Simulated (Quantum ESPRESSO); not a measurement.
# Monolayer CaHI: surface electronic structure, part 5 of 10

Wanted: the bands by layer, the work function or ionisation potential, and valence spectra of monolayer CaHI.

Quantum ESPRESSO 7.5; DFT, PBEsol, plane waves, ultrasoft GBRV pseudopotentials, scalar-relativistic (the session's first sound run).

So far. Step 2 (The crystal that the slab is cut from): At this level the gap is 3.22 eV on the k-mesh of the self-consistent run, which can miss the band edges.

## 6. Projected DOS and spectra (continued)

Maxima picked by a test of local sharpness, so broad peaks and shoulders can be missing; peaks within 0.45 eV of a curve's cut are left out. Valence peaks, by row:

| photon energy (eV) | binding energy (eV) | height (% of the maximum within 13 eV) | main shell | its share (%) |
| --- | --- | --- | --- | --- |
| 21.2 | 1.525 | 92.23 | I 5p | 74.7 |
| 21.2 | 0.5252 | 100 | I 5p | 71.63 |
| 40.8 | 19.88 | 112.8 | Ca 3p | 98.54 |
| 40.8 | 11.08 | 16.64 | Ca 3d | 47.49 |
| 40.8 | 1.475 | 87.93 | Ca 3d | 43.36 |
| 40.8 | 0.6252 | 100 | Ca 3d | 46.02 |
| 250 | 19.88 | 1064 | Ca 3p | 99.89 |
| 250 | 11.13 | 100 | I 5s | 91.99 |
| 250 | 1.525 | 79.05 | I 5p | 70.71 |
| 250 | 0.5752 | 84.11 | I 5p | 68.08 |
| 1487 | 19.88 | 239.1 | Ca 3p | 99.63 |
| 1487 | 11.13 | 93.57 | I 5s | 98.02 |
| 1487 | 1.525 | 95.95 | I 5p | 97.7 |
| 1487 | 0.4752 | 100 | I 5p | 98.16 |
| 8048 | 19.88 | 20.61 | Ca 3p | 96.83 |
| 8048 | 11.13 | 100 | I 5s | 99.3 |
| 8048 | 1.525 | 54.74 | I 5p | 97.46 |
| 8048 | 0.4752 | 56.95 | I 5p | 98.1 |

Sums over each group's atoms; left-over states aren't shared out by site. Site centres, by row:

| group | element | shell | occupied states | centre of occupied part (eV) | centre up to the window's top (eV) |
| --- | --- | --- | --- | --- | --- |
| layer 1 | I | 5s | 1.832 | -10.89 | -10.18 |
| layer 1 | I | 5p | 5.299 | -1.34 | -1.016 |
| layer 2 | Ca | 4s | 0.4412 | -5.143 | -1.229 |
| layer 2 | Ca | 3p | 5.936 | -19.89 | -19.89 |
| layer 2 | Ca | 3d | 1.103 | -2.375 | 3.387 |
| layer 3 | H | 1s | 2.567 | -2.008 | -1.78 |
| other layers | Ca | 4s | 0.4412 | -5.143 | -1.229 |
| other layers | Ca | 3p | 5.936 | -19.89 | -19.89 |
| other layers | Ca | 3d | 1.103 | -2.375 | 3.387 |
| other layers | I | 5s | 1.832 | -10.89 | -10.18 |
| other layers | I | 5p | 5.299 | -1.34 | -1.016 |

The spectra weight each projected shell by its atomic cross section (Dirac–Hartree–Slater) and angular factor, for linear light with the analyser at 0° from the polarisation. Broadening, on top of any smearing of the DOS itself: a Gaussian of 0.6 eV and a Lorentzian of 0.1 eV plus 0.03 times the binding energy (full widths). Each atom is damped by exp[−depth/(λ cos θ)], θ = 0° from the normal, λ from the universal curve. Curves are cut 10 eV under the photon energy, above any shell that the free atom's threshold puts out of reach, or at the lower edge of the window: 10 eV at 21.2 eV, 21.9 eV at 40.8 eV, 21.9 eV at 250 eV, 21.9 eV at 1486.7 eV and 21.9 eV at 8047.8 eV. A star in tables and legends marks shells that hold the states left over by the projection (0.3 % of the filled ones), a stand-in for orbitals that the files don't project on. Dipole terms alone, which is rough above 3 keV; no background, satellites or final-state effects.

Share of each shell in the spectrum's area (%), by photon energy:

| shell | 21.2 eV | 40.8 eV | 250 eV | 1486.7 eV | 8047.8 eV |
| --- | --- | --- | --- | --- | --- |
| I 5s | 0.0 | 2.4 | 6.3 | 16.5 | 42.7 |
| I 5p | 71.9 | 23.9 | 7.8 | 34.2 | 46.7 |
| Ca 3p | 0.0 | 38.4 | 82.2 | 48.4 | 9.7 |
| Ca 3d | 11.1 | 25.6 | 2.9 | 0.2 | 0.0 |
| H 1s | 16.8 | 9.1 | 0.3 | 0.0 | 0.0 |

## 7. Bands by layer

The bands are solved at chosen points on the fixed potential, and their plane-wave coefficients give each state's share by layer.

bands.in

```
&control
  calculation = 'bands'
  prefix = 'pes'
  outdir = './tmp'
  pseudo_dir = './pp'
  verbosity = 'high'
/
&system
  ibrav = 0
  nat = 6
  ntyp = 3
  ecutwfc = 40.0
  ecutrho = 200.0
  occupations = 'smearing'
  nbnd = 27
  smearing = 'fd'
  degauss = 0.00147
/
&electrons
  conv_thr = 3.6e-08
  mixing_beta = 0.3
  electron_maxstep = 120
  mixing_mode = 'local-TF'
  diago_full_acc = .true.
/
ATOMIC_SPECIES
I 126.9045 i_pbesol_v1.uspp.F.UPF
Ca 40.0780 ca_pbesol_v1.uspp.F.UPF
H 1.0080 h_pbesol_v1.4.uspp.F.UPF
CELL_PARAMETERS angstrom
 3.917531660 0.000000000 0.000000000
 0.000000000 3.917531660 0.000000000
 0.000000000 0.000000000 20.811650000
ATOMIC_POSITIONS crystal
I 0.500000000 0.000000000 0.631360850
Ca 0.000000000 0.500000000 0.556918770
H 0.500000000 0.500000000 0.500000000
H 0.000000000 0.000000000 0.500000000
Ca 0.500000000 0.000000000 0.443081230
I 0.000000000 0.500000000 0.368639150
K_POINTS crystal
48
 0.50000000 0.50000000 0.00000000 1
 0.47500000 0.47500000 0.00000000 1
 0.45000000 0.45000000 0.00000000 1
 0.42500000 0.42500000 0.00000000 1
 0.40000000 0.40000000 0.00000000 1
 0.37500000 0.37500000 0.00000000 1
 ! [... 40 more points ...]
 0.50000000 0.42857143 0.00000000 1
 0.50000000 0.46428571 0.00000000 1
```

Started as:

```sh
$ OMP_NUM_THREADS=1 mpirun -n 4 pw.x -nk 4 -in bands.in > bands.out
```

What it wrote:

```text
[banner, memory and clock lines left out]
Program PWSCF v.7.5 starts

          URL

     Atomic positions and unit cell read from directory:
     ./tmp/pes.save/

     Message from routine setup:
     using ibrav=0 with symmetry is DISCOURAGED, use correct ibrav instead

     G-vector sticks info

     bravais-lattice index     =            0
     lattice parameter (alat)  =       7.4031  a.u.
     unit-cell volume          =    2155.4013 (a.u.)^3
     number of atoms/cell      =            6
     number of atomic types    =            3
     number of electrons       =        36.00
     number of Kohn-Sham states=           27
     kinetic-energy cutoff     =      40.0000  Ry
     charge density cutoff     =     200.0000  Ry
     Exchange-correlation= SLA  PW   PSX  PSC
                           (   1   4  10   8   0   0   0)

     celldm(1)=   7.403062  celldm(2)=   0.000000  celldm(3)=   0.000000
     celldm(4)=   0.000000  celldm(5)=   0.000000  celldm(6)=   0.000000

     crystal axes: (cart. coord. in units of alat)
               a(1) = (   1.000000   0.000000   0.000000 )
               a(2) = (   0.000000   1.000000   0.000000 )
               a(3) = (   0.000000   0.000000   5.312440 )

     reciprocal axes: (cart. coord. in units 2 pi/alat)
               b(1) = (  1.000000  0.000000  0.000000 )
               b(2) = (  0.000000  1.000000  0.000000 )
               b(3) = (  0.000000  0.000000  0.188237 )

     PseudoPot. # 1 for I  read from file:
     ./pp/i_pbesol_v1.uspp.F.UPF
     Pseudo is Ultrasoft + core correction, Zval =  7.0
     Generated by new atomic code, or converted to UPF format
     Using radial grid of  893 points,  6 beta functions with:
                l(1) =   0
                l(2) =   0
                l(3) =   1
                l(4) =   1
                l(5) =   2
                l(6) =   2
     Q(r) pseudized with  8 coefficients,  rinner =    1.500   1.500   1.500
                                                       1.500   1.500

     PseudoPot. # 2 for Ca read from file:
     ./pp/ca_pbesol_v1.uspp.F.UPF
     Pseudo is Ultrasoft + core correction, Zval = 10.0
     Generated by new atomic code, or converted to UPF format
     Using radial grid of  845 points,  6 beta functions with:
                l(1) =   0
                l(2) =   0
                l(3) =   1
                l(4) =   1
                l(5) =   2
                l(6) =   2
     Q(r) pseudized with  8 coefficients,  rinner =    1.500   1.500   1.500
                                                       1.500   1.500

     PseudoPot. # 3 for H  read from file:
     ./pp/h_pbesol_v1.4.uspp.F.UPF
     Pseudo is Ultrasoft, Zval =  1.0
     Generated by new atomic code, or converted to UPF format
     Using radial grid of  615 points,  2 beta functions with:
                l(1) =   0
                l(2) =   0
     Q(r) pseudized with  8 coefficients,  rinner =    0.700

     atomic species   valence    mass     pseudopotential
     I                 7.00   126.90450     I ( 1.00)
     Ca               10.00    40.07800     Ca( 1.00)
     H                 1.00     1.00800     H ( 1.00)

     16 Sym. Ops., with inversion, found ( 8 have fractional translation)

                                    s                        frac. trans.

      isym =  1     identity

 cryst.   s( 1) = (     1          0          0      )
                  (     0          1          0      )
                  (     0          0          1      )

 cart.    s( 1) = (  1.0000000  0.0000000  0.0000000 )
                  (  0.0000000  1.0000000  0.0000000 )
                  (  0.0000000  0.0000000  1.0000000 )

      isym =  2     180 deg rotation - cart. axis [0,0,1]

 cryst.   s( 2) = (    -1          0          0      )
                  (     0         -1          0      )
                  (     0          0          1      )

 cart.    s( 2) = ( -1.0000000  0.0000000  0.0000000 )
                  (  0.0000000 -1.0000000  0.0000000 )
                  (  0.0000000  0.0000000  1.0000000 )

      isym =  3     180 deg rotation - cart. axis [0,1,0]

 cryst.   s( 3) = (    -1          0          0      )    f =(  0.5000000 )
                  (     0          1          0      )       ( -0.5000000 )
                  (     0          0         -1      )       (  0.0000000 )

 cart.    s( 3) = ( -1.0000000  0.0000000  0.0000000 )    f =(  0.5000000 )
                  (  0.0000000  1.0000000  0.0000000 )       ( -0.5000000 )
                  (  0.0000000  0.0000000 -1.0000000 )       (  0.0000000 )

      isym =  4     180 deg rotation - cart. axis [1,0,0]

 cryst.   s( 4) = (     1          0          0      )    f =(  0.5000000 )
                  (     0         -1          0      )       (  0.5000000 )
                  (     0          0         -1      )       (  0.0000000 )

 cart.    s( 4) = (  1.0000000  0.0000000  0.0000000 )    f =(  0.5000000 )
                  (  0.0000000 -1.0000000  0.0000000 )       (  0.5000000 )
                  (  0.0000000  0.0000000 -1.0000000 )       (  0.0000000 )

      isym =  5     180 deg rotation - cart. axis [1,1,0]

 cryst.   s( 5) = (     0          1          0      )
                  (     1          0          0      )
                  (     0          0         -1      )

 cart.    s( 5) = (  0.0000000  1.0000000  0.0000000 )
                  (  1.0000000  0.0000000  0.0000000 )
                  (  0.0000000  0.0000000 -1.0000000 )

      isym =  6     180 deg rotation - cart. axis [1,-1,0]

 cryst.   s( 6) = (     0         -1          0      )
                  (    -1          0          0      )
                  (     0          0         -1      )

 cart.    s( 6) = (  0.0000000 -1.0000000  0.0000000 )
                  ( -1.0000000  0.0000000  0.0000000 )
                  (  0.0000000  0.0000000 -1.0000000 )

      isym =  7      90 deg rotation - cart. axis [0,0,-1]

 cryst.   s( 7) = (     0         -1          0      )    f =(  0.5000000 )
                  (     1          0          0      )       (  0.5000000 )
                  (     0          0          1      )       (  0.0000000 )

 cart.    s( 7) = (  0.0000000  1.0000000  0.0000000 )    f =(  0.5000000 )
                  ( -1.0000000  0.0000000  0.0000000 )       (  0.5000000 )
                  (  0.0000000  0.0000000  1.0000000 )       (  0.0000000 )

      isym =  8      90 deg rotation - cart. axis [0,0,1]

 cryst.   s( 8) = (     0          1          0      )    f =(  0.5000000 )
                  (    -1          0          0      )       ( -0.5000000 )
                  (     0          0          1      )       (  0.0000000 )

[...]
k(    8) = (   0.3250000   0.3250000   0.0000000), wk =   0.0416667
        k(    9) = (   0.3000000   0.3000000   0.0000000), wk =   0.0416667
        k(   10) = (   0.2750000   0.2750000   0.0000000), wk =   0.0416667
        k(   11) = (   0.2500000   0.2500000   0.0000000), wk =   0.0416667
        k(   12) = (   0.2250000   0.2250000   0.0000000), wk =   0.0416667
        k(   13) = (   0.2000000   0.2000000   0.0000000), wk =   0.0416667
        k(   14) = (   0.1750000   0.1750000   0.0000000), wk =   0.0416667
        k(   15) = (   0.1500000   0.1500000   0.0000000), wk =   0.0416667
        k(   16) = (   0.1250000   0.1250000   0.0000000), wk =   0.0416667
[...]
cryst. coord.
[...]
k(   41) = (   0.5000000   0.2142857   0.0000000), wk =   0.0416667
        k(   42) = (   0.5000000   0.2500000   0.0000000), wk =   0.0416667
        k(   43) = (   0.5000000   0.2857143   0.0000000), wk =   0.0416667
        k(   44) = (   0.5000000   0.3214286   0.0000000), wk =   0.0416667
        k(   45) = (   0.5000000   0.3571429   0.0000000), wk =   0.0416667
        k(   46) = (   0.5000000   0.3928571   0.0000000), wk =   0.0416667
        k(   47) = (   0.5000000   0.4285714   0.0000000), wk =   0.0416667
        k(   48) = (   0.5000000   0.4642857   0.0000000), wk =   0.0416667

     Dense  grid:   103085 G-vectors     FFT dimensions: (  36,  36, 180)

     Smooth grid:    73535 G-vectors     FFT dimensions: (  30,  30, 160)

     Dynamical RAM for                 wfc:       3.79 MB

     Dynamical RAM for     wfc (w. buffer):       3.79 MB

     Dynamical RAM for           str. fact:       4.72 MB

     Dynamical RAM for           local pot:       0.00 MB

     Dynamical RAM for          nlocal pot:      10.68 MB

     Dynamical RAM for                qrad:       3.41 MB

     Dynamical RAM for          rho,v,vnew:      10.06 MB

     Dynamical RAM for           G-vectors:       6.46 MB

     Dynamical RAM for          h,s,v(r/c):       0.13 MB

     Dynamical RAM for          <psi|beta>:       0.03 MB

     Dynamical RAM for                 psi:       7.59 MB

     Dynamical RAM for                hpsi:       7.59 MB

     Dynamical RAM for                spsi:       7.59 MB

     Dynamical RAM for      wfcinit/wfcrot:       7.60 MB

     Dynamical RAM for           addusdens:      75.11 MB

     Check: negative core charge=   -0.000002

     The potential is recalculated from file :
     ./tmp/pes.save/charge-density

     negative rho (up, down):  1.142E-04 0.000E+00
     Starting wfcs are   30 randomized atomic wfcs

     Band Structure Calculation
     Davidson diagonalization with overlap

     Computing kpt #:     1  of    12 on this pool

     Computing kpt #:     2  of    12 on this pool
     c_bands:  1 eigenvalues not converged

     Computing kpt #:     3  of    12 on this pool
     c_bands:  1 eigenvalues not converged

     Computing kpt #:     4  of    12 on this pool

     Computing kpt #:     5  of    12 on this pool

     Computing kpt #:     6  of    12 on this pool

     Computing kpt #:     7  of    12 on this pool

     Computing kpt #:     8  of    12 on this pool
     c_bands:  1 eigenvalues not converged

     Computing kpt #:     9  of    12 on this pool

     Computing kpt #:    10  of    12 on this pool

     Computing kpt #:    11  of    12 on this pool

     Computing kpt #:    12  of    12 on this pool

     ethr =  1.00E-10,  avg # of iterations = 78.9

     End of band structure calculation

          k = 0.5000 0.5000 0.0000 (  9188 PWs)   bands (ev):

   -40.6073 -40.6073 -21.8371 -21.8371 -21.7563 -21.7563 -21.7100 -21.7100
   -12.6613 -12.6613  -4.2053  -4.2053  -4.1413  -4.1413  -3.1336  -3.1336
    -2.9290  -2.9290   2.0652   2.0652   3.5271   3.5271   4.7286   4.7286
     4.9328   4.9328   5.1729

          k = 0.4750 0.4750 0.0000 (  9154 PWs)   bands (ev):

   -40.6075 -40.6073 -21.8370 -21.8364 -21.7573 -21.7560 -21.7097 -21.7090
   -12.6652 -12.6650  -4.2051  -4.1980  -4.1371  -4.1328  -3.1970  -3.1282
    -2.9281  -2.8706   2.0796   2.0873   3.4786   3.5374   4.6967   4.7334
     4.8764   4.9184   5.1804

          k = 0.4500 0.4500 0.0000 (  9160 PWs)   bands (ev):

   -40.6079 -40.6073 -21.8366 -21.8342 -21.7600 -21.7552 -21.7085 -21.7063
   -12.6770 -12.6760  -4.2064  -4.1761  -4.1239  -4.1073  -3.3111  -3.1118
    -2.9261  -2.7687   2.1201   2.1516   3.3569   3.5681   4.6130   4.6897
     4.7710   4.8968   5.1963

          k = 0.4250 0.4250 0.0000 (  9184 PWs)   bands (ev):

   -40.6087 -40.6072 -21.8360 -21.8307 -21.7638 -21.7539 -21.7067 -21.7024
   -12.6964 -12.6941  -4.2149  -4.1400  -4.1000  -4.0650  -3.4272  -3.0846
    -2.9251  -2.6637   2.1801   2.2523   3.2056   3.6173   4.4982   4.5630
     4.6565   4.9008   5.2114

          k = 0.4000 0.4000 0.0000 (  9194 PWs)   bands (ev):

   -40.6097 -40.6072 -21.8352 -21.8258 -21.7680 -21.7519 -21.7041 -21.6980
   -12.7230 -12.7192  -4.2413  -4.0900  -4.0631  -4.0061  -3.5244  -3.0465
    -2.9280  -2.5620   2.2508   2.3754   3.0604   3.6820   4.3668   4.4081
     4.5398   4.9521   5.2224

          k = 0.3750 0.3750 0.0000 (  9182 PWs)   bands (ev):

   -40.6109 -40.6071 -21.8344 -21.8198 -21.7721 -21.7492 -21.7010 -21.6935
[...]
4.4211   5.0621   5.2295

          k = 0.3500 0.3500 0.0000 (  9186 PWs)   bands (ev):

[...]
4.2994   5.2286   5.2333

          k = 0.3250 0.3250 0.0000 (  9190 PWs)   bands (ev):

[...]
4.2035   5.2162   5.2342

          k = 0.3000 0.3000 0.0000 (  9198 PWs)   bands (ev):

[...]
4.3240   5.1474   5.1478

          k = 0.2750 0.2750 0.0000 (  9220 PWs)   bands (ev):

[...]
4.5138   4.9998   5.0573

          k = 0.2500 0.2500 0.0000 (  9209 PWs)   bands (ev):

[...]
4.5949   4.9439   4.9997

          k = 0.2250 0.2250 0.0000 (  9221 PWs)   bands (ev):

[...]
4.4576   4.8089   4.8926

          k = 0.2000 0.2000 0.0000 (  9215 PWs)   bands (ev):

[...]
4.2792   4.6585   4.7070

          k = 0.1750 0.1750 0.0000 (  9219 PWs)   bands (ev):

[...]
4.2556   4.5005   4.5674

          k = 0.1500 0.1500 0.0000 (  9251 PWs)   bands (ev):

[...]
4.2204   4.3437   4.5200

          k = 0.1250 0.1250 0.0000 (  9245 PWs)   bands (ev):

[...]
4.1272   4.2046   4.5554

[...]
k = 0.5000 0.2143 0.0000 (  9188 PWs)   bands (ev):

[...]
4.8961   4.8961   5.1694

          k = 0.5000 0.2500 0.0000 (  9176 PWs)   bands (ev):

[...]
4.9319   4.9319   5.2380

          k = 0.5000 0.2857 0.0000 (  9180 PWs)   bands (ev):

[...]
4.9505   4.9505   5.2771

          k = 0.5000 0.3214 0.0000 (  9174 PWs)   bands (ev):

[...]
4.9706   4.9706   5.2760

          k = 0.5000 0.3571 0.0000 (  9172 PWs)   bands (ev):

[...]
4.9878   4.9878   5.2196

          k = 0.5000 0.3929 0.0000 (  9176 PWs)   bands (ev):

[...]
-12.6947 -12.6947  -4.2774  -4.2774  -3.9783  -3.9783  -3.3005  -3.3005
    -2.7527  -2.7527   2.2200   2.2200   3.3735   3.3735   4.4979   4.4979
     4.9751   4.9751   5.1708

          k = 0.5000 0.4286 0.0000 (  9162 PWs)   bands (ev):

   -40.6076 -40.6076 -21.8356 -21.8356 -21.7575 -21.7575 -21.7074 -21.7074
   -12.6765 -12.6765  -4.2272  -4.2272  -4.0785  -4.0785  -3.2323  -3.2323
    -2.8270  -2.8270   2.1375   2.1375   3.4518   3.4518   4.6203   4.6203
     4.9255   4.9255   5.1702

          k = 0.5000 0.4643 0.0000 (  9164 PWs)   bands (ev):

   -40.6074 -40.6074 -21.8367 -21.8367 -21.7567 -21.7567 -21.7093 -21.7093
   -12.6652 -12.6652  -4.2052  -4.2052  -4.1311  -4.1311  -3.1667  -3.1667
    -2.8952  -2.8952   2.0838   2.0838   3.5069   3.5069   4.7100   4.7100
     4.9078   4.9078   5.1850

     XML data file, pseudopotentials, collected wavefunctions

                                        0.00s GPU  (    1103 calls)
```

Elapsed: 69 s, on 4 MPI ranks of Arm Neoverse V1, shared host; 4.6 min of CPU time.

A(k,E), total over k along the path and E. Zero: valence-band maximum.

Ten even steps from '_' (0.0 eV⁻¹) to '@' (7.4 eV⁻¹), each cell a mean:
```
__..==++++==--==**++--::::::::++****==::::::==========--..__
--::::::--==--::..--========++==----==++====..________..::--
....::::::::--++**++++**##**==----::::::--============--..__
____::--====------==--::::::----======================::____
----::______________..::::::::........________________::----
____________________________________________________________
____________________________________________________________
____________________________________________________________
____________________________________________________________
____________________________________________________________
______________________________________....__________________
________..::::::--==##@@@@@@##****++++++++++++--..__________
::------::::::::++**++::::----::::::::::::----++++======--::
**++==----==##@@++::________..==--::::::..____..::++====++**
::::==**##**::____..............::--::::------------====::::
****++--::________________________..::____________::--==****
__________..::..____________________..------------..________
________________....................________________________
____________________________________________________________
____________________________________________________________
____________________________________________________________
____________________________________________________________
```
Columns: k along the path (Å⁻¹) from 0 to 2.74; rows upwards: E (eV) from -6.18 to 6.36.

A(k,E), top over k along the path and E. Zero: valence-band maximum.

Values in eV⁻¹, 12 rows by 16 columns, each cell a mean:
```
0.52 1.12 1.26 0.94 1.04 0.95 0.79 0.92 1.34 1.37 1.15 1.03 0.86 0.73 0.74 0.51
0.40 0.53 0.72 0.96 1.20 1.07 1.31 1.05 0.70 0.81 0.75 0.79 0.97 1.07 0.76 0.42
0.61 0.48 0.24 0.20 0.22 0.45 0.47 0.49 0.54 0.40 0.35 0.37 0.18 0.14 0.48 0.61
0.02 0.02 0.02 0.02 0.02 0.03 0.03 0.03 0.02 0.02 0.02 0.02 0.02 0.02 0.02 0.02
0.01 0.01 0.01 0.02 0.02 0.02 0.03 0.03 0.02 0.02 0.02 0.02 0.02 0.01 0.01 0.01
0.02 0.02 0.03 0.05 0.09 0.14 0.18 0.16 0.16 0.19 0.23 0.19 0.06 0.03 0.02 0.02
0.25 0.40 0.45 0.57 1.15 2.00 2.09 1.99 1.38 1.25 1.28 1.38 1.41 0.72 0.57 0.25
0.90 0.93 1.70 1.97 1.40 0.56 0.42 0.53 1.11 0.82 0.58 0.60 0.65 1.28 1.08 0.91
1.60 1.43 0.67 0.16 0.05 0.05 0.06 0.06 0.07 0.41 0.46 0.23 0.47 0.74 1.14 1.61
0.04 0.04 0.04 0.13 0.18 0.18 0.18 0.18 0.19 0.22 0.36 0.52 0.31 0.07 0.04 0.04
0.01 0.01 0.01 0.01 0.01 0.02 0.02 0.02 0.01 0.01 0.01 0.02 0.01 0.01 0.01 0.01
0.01 0.01 0.01 0.01 0.01 0.01 0.01 0.01 0.01 0.01 0.01 0.01 0.01 0.01 0.01 0.01
```
Columns: k along the path (Å⁻¹) from 0 to 2.74; rows upwards: E (eV) from -6.18 to 6.36.

[end of part 5 of 10]

[Logs are printed without paths, hosts, clocks, repeated set-up lines and the standing remarks that a program may print on its own settings, such as how far it seeks lower states.]

[Hosts, paths, dates, database ids (printed as entryN), source tags and the programs' standing remarks are cut or masked in the printed files.]

[Maps of the electrostatic potential energy from the unnamed code leave out the sawtooth potential of an applied field or a dipole correction, so their vacuum need not be flat; work functions include it.]
